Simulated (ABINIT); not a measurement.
**Excitons of CuCl (Nantokite) on ever denser meshes**

How far does the k mesh set the exciton binding of CuCl (Nantokite)?

Calculated with ABINIT 10.8.3; PBE and many-body steps on it, plane waves.

The database entry behind the starting cell differs from later determinations by our own check (0.1 to 0.3 % short, probably kX units), so it need not match the best structure at ambient conditions.

In doubt: a PseudoDojo file used here is known to give poor structures and forces, which bears on pressures, cells, forces and phonons.

## 1. Starting point

Symmetry: F-43m, No. 216, cubic system. The conventional cell has a = 5.406 Å, b = 5.406 Å, c = 5.406 Å, α = 90.00°, β = 90.00°, γ = 90.00°. Cu has 4 Cl at 2.34 Å nearest. Nearest to Cl lie 4 Cu at 2.34 Å. Farther neighbours and most contacts between anions are not listed.

Coordinates:

```cif
data_structure
_symmetry_space_group_name_H-M 'P 1'
_symmetry_Int_Tables_number 1
_cell_length_a 3.8224
_cell_length_b 3.8224
_cell_length_c 3.8224
_cell_angle_alpha 60.000
_cell_angle_beta 60.000
_cell_angle_gamma 60.000
_cell_volume 39.49
loop_
_atom_site_label
_atom_site_type_symbol
_atom_site_fract_x
_atom_site_fract_y
_atom_site_fract_z
_atom_site_occupancy
Cu1 Cu 0.00000 0.00000 0.00000 1
Cl2 Cl 0.25000 0.25000 0.25000 1
```

The cell and positions come from the Crystallography Open Database and are kept as given unless a step says otherwise.

## 2. Empty states on the mesh, 4×4×4 mesh, 97 bands

This step: ABINIT 10.8.3; DFT, PBE, plane waves, norm-conserving pseudopotentials.

The sums over transitions need many empty states on a uniform mesh; this step solves for them.

Input file run.abi:

```
acell 3*1.0 Angstrom
rprim 
  -0.000000000000 2.702850000000 2.702850000000
  2.702850000000 -0.000000000000 2.702850000000
  2.702850000000 2.702850000000 -0.000000000000
ntypat 2
znucl 29 17
natom 2
typat 1 2
xred 
  0.000000000000 0.000000000000 0.000000000000
  0.250000000000 0.250000000000 0.250000000000
pp_dirpath "pseudos"
pseudos "Cu.upf, Cl.upf"
ecut 42
ngkpt 4 4 4
nshiftk 1
shiftk 0 0 0
kptopt 1
chksymbreak 0
irdden 1
istwfk *1
nband 97
prtvol 0
optdriver 6
gwr_task "HDIAGO"
paral_kgb 0
occopt 1
indata_prefix "in"
outdata_prefix "out"
tmpdata_prefix "tmp"
```

The run is started by

```bash
$ OMP_NUM_THREADS=1 mpirun -n 8 abinit run.abi > log
```

Output:

```text
.Version 10.8.3 of ABINIT. v10.8.2 released Aug 2026.

 Symmetries : space group F-4 3 m (#216); Bravais cF (face-center cubic)
[... echo of the input left out ...]
== DATASET  1 ==================================================================
-   mpi_nproc: 8, omp_nthreads: 1 (-1 if OMP is not activated)

--- !DatasetInfo
iteration_state: {dtset: 1, }
dimensions: {natom: 2, nkpt: 8, mband: 97, nsppol: 1, nspinor: 1, nspden: 1, mpw: 3490, }
cutoff_energies: {ecut:  42.0, pawecutdg:  -1.0, }
[...]
Direct band gap semiconductor
 Fundamental gap:     0.533 (eV)
   VBM:     4.477 (eV) at k: [ 0.0000E+00,  0.0000E+00,  0.0000E+00]
   CBM:     5.010 (eV) at k: [ 0.0000E+00,  0.0000E+00,  0.0000E+00]
 Direct gap:         0.533 (eV) at k: [ 0.0000E+00,  0.0000E+00,  0.0000E+00]

== END DATASET(S) ==============================================================
================================================================================

 -outvars: echo values of variables after computation  --------
           etotal      0.0000000000E+00
            nband          97
             nkpt           8
          spgroup         216
 [... the other variables as echoed above ...]

 Calculation completed.
```

Run time: 55 s. Hardware: 8 MPI ranks of Arm Neoverse N1, shared host; peak memory 5.6 GiB.

Numbers from this step:

* gap: 0.5332 eV
* k of the valence top: 0, 0, 0
* k of the conduction bottom: 0, 0, 0
* least direct gap: 0.5332 eV
* k points computed: 8
* lowest point of the top converged band, above the valence top: 79.8639 eV

On this mesh the gap is 0.533 eV.

The density comes from a self-consistent run that is not shown.

## 3. Screening, 4×4×4 mesh, 89 bands, screening to 149.7 eV

The RPA dielectric matrix is built and inverted for each q.

This step: RPA screening on PBE, plane waves, norm-conserving pseudopotentials.

Edit run.abi of step 2 so:

```diff
@@ -20,10 +20,11 @@
 chksymbreak 0
-irdden 1
 istwfk *1
-nband 97
-prtvol 0
-optdriver 6
-gwr_task "HDIAGO"
-paral_kgb 0
 occopt 1
+irdwfk 1
+optdriver 3
+nband 89
+ecuteps 5.5
+inclvkb 2
+awtr 1
+symchi 1
 indata_prefix "in"
```

Output:

```text
.Version 10.8.3 of ABINIT. v10.8.2 released Aug 2026.

 Symmetries : space group F-4 3 m (#216); Bravais cF (face-center cubic)
[... echo of the input left out ...]
== DATASET  1 ==================================================================
-   mpi_nproc: 8, omp_nthreads: 1 (-1 if OMP is not activated)

--- !DatasetInfo
iteration_state: {dtset: 1, }
dimensions: {natom: 2, nkpt: 8, mband: 89, nsppol: 1, nspinor: 1, nspden: 1, mpw: 3490, }
cutoff_energies: {ecut:  42.0, pawecutdg:  -1.0, }
[...]
--------------------------------------------------------------------------------
[... chi0 elements left out ...]
 For q-point:  0.000010 0.000020 0.000030
  dielectric constant =  15.0215
  dielectric constant without local fields =  15.4064

  Average fulfillment of the sum rule on Im[epsilon] for q-point    1 :     44.39  [%]
[... wings left out ...]
  q-point number  2        q = ( 0.250000, 0.000000, 0.000000) [r.l.u.]
--------------------------------------------------------------------------------
[... chi0 elements left out ...]
  Average fulfillment of the sum rule on Im[epsilon] for q-point    2 :     53.14  [%]

 [... 6 further q-points ...]
```

Elapsed: 28 s, on 8 MPI ranks; peak memory 1.3 GiB; 3.8 min of CPU time.

This step gave:

| Item | Value |
| --- | --- |
| ε∞ with local fields, on this mesh, along the program's q direction | 15.02 |
| the same without local fields | 15.41 |
| plasma frequency | 30.13 eV |
| plane waves in the screening matrix | 169 |

Local fields lower ε∞ by 2 %. On a Γ-centred mesh this coarse the value itself is usually too large, while a short band sum pulls it down.

## 4. Self-energy, 4×4×4 mesh, 89 bands, screening to 149.7 eV

The self-energy is evaluated for the states that the input lists, and the levels follow from it, in one-shot runs by the linearised quasiparticle equation.

This step: G0W0 on PBE, plane waves, norm-conserving pseudopotentials.

Edit run.abi of step 3 so:

```diff
@@ -23,8 +23,15 @@
 irdwfk 1
-optdriver 3
+optdriver 4
 nband 89
+gwcalctyp 0
+ecutsigx 42
+symsigma 1
+nkptgw 1
+kptgw 
+  0.0000000000 0.0000000000 0.0000000000
+bdgw 
+  11 17
 ecuteps 5.5
-inclvkb 2
-awtr 1
-symchi 1
+irdscr 1
+ppmodel 1
 indata_prefix "in"
```

Output:

```text
.Version 10.8.3 of ABINIT. v10.8.2 released Aug 2026.

 Symmetries : space group F-4 3 m (#216); Bravais cF (face-center cubic)
[... echo of the input left out ...]
== DATASET  1 ==================================================================
-   mpi_nproc: 8, omp_nthreads: 1 (-1 if OMP is not activated)

--- !DatasetInfo
iteration_state: {dtset: 1, }
dimensions: {natom: 2, nkpt: 8, mband: 89, nsppol: 1, nspinor: 1, nspden: 1, mpw: 3490, }
cutoff_energies: {ecut:  42.0, pawecutdg:  -1.0, }
[...]
15  11.118 -11.248  -5.973  -4.541   0.809  -0.236 -10.655   0.593  11.711
       16  11.118 -11.248  -5.973  -4.541   0.809  -0.236 -10.655   0.593  11.711
       17  11.118 -11.248  -5.973  -4.541   0.809  -0.236 -10.655   0.593  11.711

== END DATASET(S) ==============================================================
================================================================================

 -outvars: echo values of variables after computation  --------
           etotal      0.0000000000E+00
            nband          89
             nkpt           8
          spgroup         216
 [... the other variables as echoed above ...]

 Calculation completed.
```

Run time: 5.8 s. Hardware: 8 MPI ranks; peak memory 0.76 GiB.

This step gave:

```yaml
g0w0_gap_on_the_points_computed: 1.102 eV
starting_gap_on_the_mesh: 0.5332 eV
k_of_the_valence_top: 0, 0, 0
k_of_the_conduction_bottom: 0, 0, 0
least_direct_g0w0_gap_on_the_computed_points: 1.102 eV
```

The gap on the mesh goes from 0.53 eV to 1.10 eV, a correction of +0.57 eV.

The gap opens by 0.569 eV; the next steps shift the empty bands rigidly by 0.569 eV.

## 5. Excitons

Light makes an electron and a hole together. The Bethe-Salpeter equation adds their screened attraction and their exchange, in a window of bands around the gap.

This step: Bethe-Salpeter equation on PBE with a scissors shift, plane waves, norm-conserving pseudopotentials.

Edit run.abi of step 4 so:

```diff
@@ -23,15 +23,17 @@
 irdwfk 1
-optdriver 4
-nband 89
-gwcalctyp 0
-ecutsigx 42
-symsigma 1
-nkptgw 1
-kptgw 
-  0.0000000000 0.0000000000 0.0000000000
-bdgw 
-  11 17
-ecuteps 5.5
+optdriver 99
+bs_calctype 1
+mbpt_sciss 0.569 eV
+bs_loband 6
+nband 15
+bs_exchange_term 1
+bs_coulomb_term 11
+bs_coupling 0
+bs_algorithm 1
+bs_freq_mesh 0 7 0.05 eV
+zcut 0.15 eV
+ecuteps 4
+ecutwfn 21
+inclvkb 2
 irdscr 1
-ppmodel 1
 indata_prefix "in"
```

Output:

```text
.Version 10.8.3 of ABINIT. v10.8.2 released Aug 2026.

 Symmetries : space group F-4 3 m (#216); Bravais cF (face-center cubic)
[... echo of the input left out ...]
== DATASET  1 ==================================================================
-   mpi_nproc: 8, omp_nthreads: 1 (-1 if OMP is not activated)

--- !DatasetInfo
iteration_state: {dtset: 1, }
dimensions: {natom: 2, nkpt: 8, mband: 15, nsppol: 1, nspinor: 1, nspden: 1, mpw: 1243, }
cutoff_energies: {ecut:  21.0, pawecutdg:  -1.0, }
electrons: {nelect:   2.60000000E+01, charge:   0.00000000E+00, occopt:   1.00000000E+00, tsmear:   1.00000000E-02, }

 Exciton: Calculation of dielectric properties by solving the Bethe-Salpeter equation
 in frequency domain and reciprocal space on a transitions basis set.
 Based on a program developed by L. Reining, V. Olevano, F. Sottile,
 S. Albrecht, and G. Onida. Incorporated in ABINIT by M. Giantomassi.

.Using double precision arithmetic ; gwpc =  8

[... cell and pseudopotentials left out ...]
--------------------------------------------------------------------------------

 ==== K-mesh for the wavefunctions ====
 Number of points in the irreducible wedge :     8
[... list of points left out ...]
 Together with 24 symmetry operations and time-reversal symmetry
 yields    64 points in the full Brillouin Zone.

 ==== Q-mesh for the screening function ====
 Number of points in the irreducible wedge :     8
[... list of points left out ...]
 Together with 24 symmetry operations and time-reversal symmetry
 yields    64 points in the full Brillouin Zone.

 vcoul_init : cutoff-mode = AUXILIARY_FUNCTION
 q-points for optical limit:   1
     1)      0.000010    0.000020    0.000030
 setmesh: FFT mesh size selected  =    24x   24x   24
          total number of points  =        13824

 ==== Fundamental parameters for the solution of the Bethe-Salpeter equation: ====
 Algorithm: Direct diagonalization.
 Dimension of the v, W matrices,  npweps  = 113
 Cutoff for the wavefunctions,    npwwfn  = 1243
 Number of k-points in the IBZ,   nkibz   = 8
 Highest empty band included,     nband   = 15
 === Spin UP ===
 Number of resonant transitions          1024
 Lowest occupied state                   6
 Highest occupied state                  13
 Lowest unoccupied state                 14
 Highest unoccupied state                15
 Minimum frequency [eV]           Emin    =   0.00
 Maximum frequency [eV]           Emax    =   7.00
 Frequency step [eV]              dE      =   0.05
 Lorentzian broadening [eV]       eta     =   0.15
 RPA L0 with KS energies and KS wavefunctions
 Scissors operator energy [eV] =          0.57
 Local fields effects (v term) included
 Excitonic effects (W term) included
 Full W_GG' included
 W is read from an external SCR file
 Resonant-only calculation (Hermitian case)

 Calculating epsilon_Macro(q-->0,w), along the following directions:
 q = (  0.938664  0.000000  0.000000) [r.l.u.]
 q = (  0.000000  0.938664  0.000000) [r.l.u.]
 q = (  0.000000  0.000000  0.938664) [r.l.u.]
 q = (  0.000000  0.812907  0.812907) [r.l.u.]
 q = (  0.812907  0.000000  0.812907) [r.l.u.]
 q = (  0.812907  0.812907  0.000000) [r.l.u.]
 Number of electrons calculated from density =   25.8995; Expected =   26.0000
 average of density, n =  0.097185
 r_s =    1.3493
 omega_plasma =   30.0715 [eV]

. Writing resonant excitonic Hamiltonian on file out_BSR; file size=   0.01 [Gb].
 Direct diagonalization of the resonant excitonic Hamiltonian, Matrix size= 1024
. Using LAPACK sequential version.
 Excitonic eigenvalues in eV up to n=   32
   0.88209   0.88286   0.88317   2.35299   2.35314   2.58567   2.59516   2.59546
   2.80680   2.80710   2.81900   2.82036   2.82085   2.85137   2.85152   2.85191
   2.85374   2.85430   2.86491   2.86523   2.86541   3.32569   3.32665   3.33368
   3.38665   3.41824   3.41852   3.41998   3.44435   3.64907   3.65097   3.71877

 First excitonic eigenvalue=    0.88 [eV]
 Last  excitonic eigenvalue=   14.13 [eV]

 GW  direct gap       1.10  0.00 [eV]
 EXC direct gap       0.88  0.00 [eV]
 EXC binding energy   0.22  0.00 [eV]

 Excitonic eigenvalues up to the GW energy gap [eV]
  1 (  0.88  0.00)
  2 (  0.88  0.00)
  3 (  0.88  0.00)

 Macroscopic dielectric function:
 omega [eV] <KS_RPA_nlf>  <GW_RPA_nlf>  <BSE>
   0.0000  13.4295   0.0000   8.4929   0.0000  10.2967   0.0000
   0.0500  13.4847   0.4729   8.5023   0.0608  10.3153   0.1255
   0.1000  13.6517   0.9863   8.5307   0.1229  10.3714   0.2554
   0.1500  13.9339   1.5885   8.5786   0.1879  10.4667   0.3945
   0.2000  14.3335   2.3454   8.6470   0.2575  10.6039   0.5486
   0.2500  14.8411   3.3553   8.7374   0.3335  10.7872   0.7247
   0.3000  15.4098   4.7692   8.8517   0.4184  11.0220   0.9321
   0.3500  15.8867   6.8104   8.9927   0.5150  11.3155   1.1836
   0.4000  15.8564   9.7357   9.1635   0.6273  11.6769   1.4976
   0.4500  14.4110  13.5246   9.3686   0.7604  12.1170   1.9011

 Writing KS-RPA macroscopic dielectric function without local fields to file: out_RPA_NLF_MDF
 Writing GW-RPA macroscopic dielectric function without local fields to file: out_GW_NLF_MDF
 Writing EXC Macroscopic dielectric function to file: out_EXC_MDF

== END DATASET(S) ==============================================================
================================================================================

 -outvars: echo values of variables after computation  --------
           etotal      0.0000000000E+00
            nband          15
             nkpt           8
          spgroup         216
 [... the other variables as echoed above ...]

 Calculation completed.
```

The job ended after 37 s (8 MPI ranks; peak memory 0.67 GiB).

Numbers from this step:

* direct gap of the transition levels: 1.102 eV
* transitions in the window: 1024
* first strong exciton (over a fiftieth of the strongest listed): 0.8821 eV
* lowest state: 0.8821 eV
* binding of the lowest state below the direct gap: 0.2199 eV
* Coulomb term of one mesh cell: 0.1999 eV

The binding is 1.1 times the screened Coulomb term of one mesh cell (0.20 eV), so it is not shown settled.

The lowest state lies at 0.882 eV, 0.220 eV under the direct gap.

Lines within 3 meV are set at the lowest of them, and the highest group, which the list may cut short, is left out. Exciton lines, with heights relative to the strongest:

```
position (eV)  lines merged  oscillator strength, relative
        0.882             3                            100
        2.353             2                            0.0
        2.586             1                            4.2
        2.595             2                            7.5
        2.807             2                            0.0
        2.819             3                            0.0
```

The ε₂ has structure finer than the step of the table below, so its rows give means over 0.2 eV, whole bins alone (the curve runs from 0 to 6.95 eV). Peaks (eV: height): BSE 0.90: 19.5, 3.80: 3.53, 5.85: 6.52; no electron-hole interaction 1.10: 18.2, 3.00: 4.52, 4.00: 3.34, 5.40: 5.02, 6.60: 5.12; Kohn-Sham, no shift 0.55: 17.7, 2.45: 4.56, 3.45: 3.29, 4.85: 5.00, 6.05: 5.10.

Mean over the three Cartesian directions of q; broadening 0.15 eV; transition window only. Limits: finite bands, cutoff and mesh; d shell near the gap, gap tends to lie low; coarse k mesh; exciton not shown settled in the k mesh. The ε₂ by photon energy; means over each step:

```
photon energy (eV)    BSE  no electron-hole interaction  Kohn-Sham, no shift
               0.2  0.566                         0.262                 2.54
               0.4   1.57                         0.643                 10.2
               0.6   4.55                          1.43                 14.0
               0.8   14.7                          3.79                 4.56
               1.0   12.6                          12.4                 1.67
               1.2   3.86                          12.7                0.850
               1.4   1.59                          3.96                0.552
               1.6  0.886                          1.60                0.447
               1.8  0.616                         0.875                0.465
               2.0  0.540                         0.597                0.659
               2.2  0.651                         0.498                 1.45
               2.4   1.30                         0.525                 3.79
               2.6   2.49                         0.759                 2.60
               2.8   1.73                          1.75                 1.21
               3.0   1.24                          4.01                 1.34
               3.2   1.64                          2.24                 1.60
               3.4   2.12                          1.19                 2.92
               3.6   2.13                          1.39                 1.81
               3.8   3.25                          1.75                0.870
               4.0   1.86                          2.99                0.789
               4.2   1.06                          1.57                 1.32
               4.4   1.11                         0.833                 2.50
               4.6   2.00                         0.831                 2.83
               4.8   2.93                          1.50                 4.42
               5.0   3.28                          2.62                 3.01
               5.2   4.48                          2.96                 2.12
               5.4   3.29                          4.52                 3.66
               5.6   3.28                          2.69                 4.45
               5.8   5.65                          2.22                 3.47
               6.0   5.02                          4.01                 4.69
               6.2   3.76                          4.24                 4.21
               6.4   3.54                          3.56                 3.28
               6.6   2.76                          4.79                 2.51
               6.8   2.52                          4.10                 2.70
```

(Part 1 of 3 ends here.)

[Paths, hosts, dates, memory and timing lines, banners, echoed tables and standing remarks are left out of the program output.]

[Logs are printed without paths, hosts, clocks, repeated set-up lines and the standing remarks that a program may print on its own settings, such as how far it seeks lower states.]

[Runs of the session that timed out or met a known fault of the program may be left out.]

[Hosts, paths, dates, database ids (printed as entryN), source tags and the programs' standing remarks are cut or masked in the printed files.]

[G0W0 gaps are taken among the corrected bands and points alone; a level outside them can change the order at an edge.]

[Where the unnamed code stands beside ABINIT at settings called matched, ABINIT's density can come from a denser mesh and the files from another edition; pairs whose starting gaps differed by over 0.03 eV were left out, so agreement reads better than it is.]
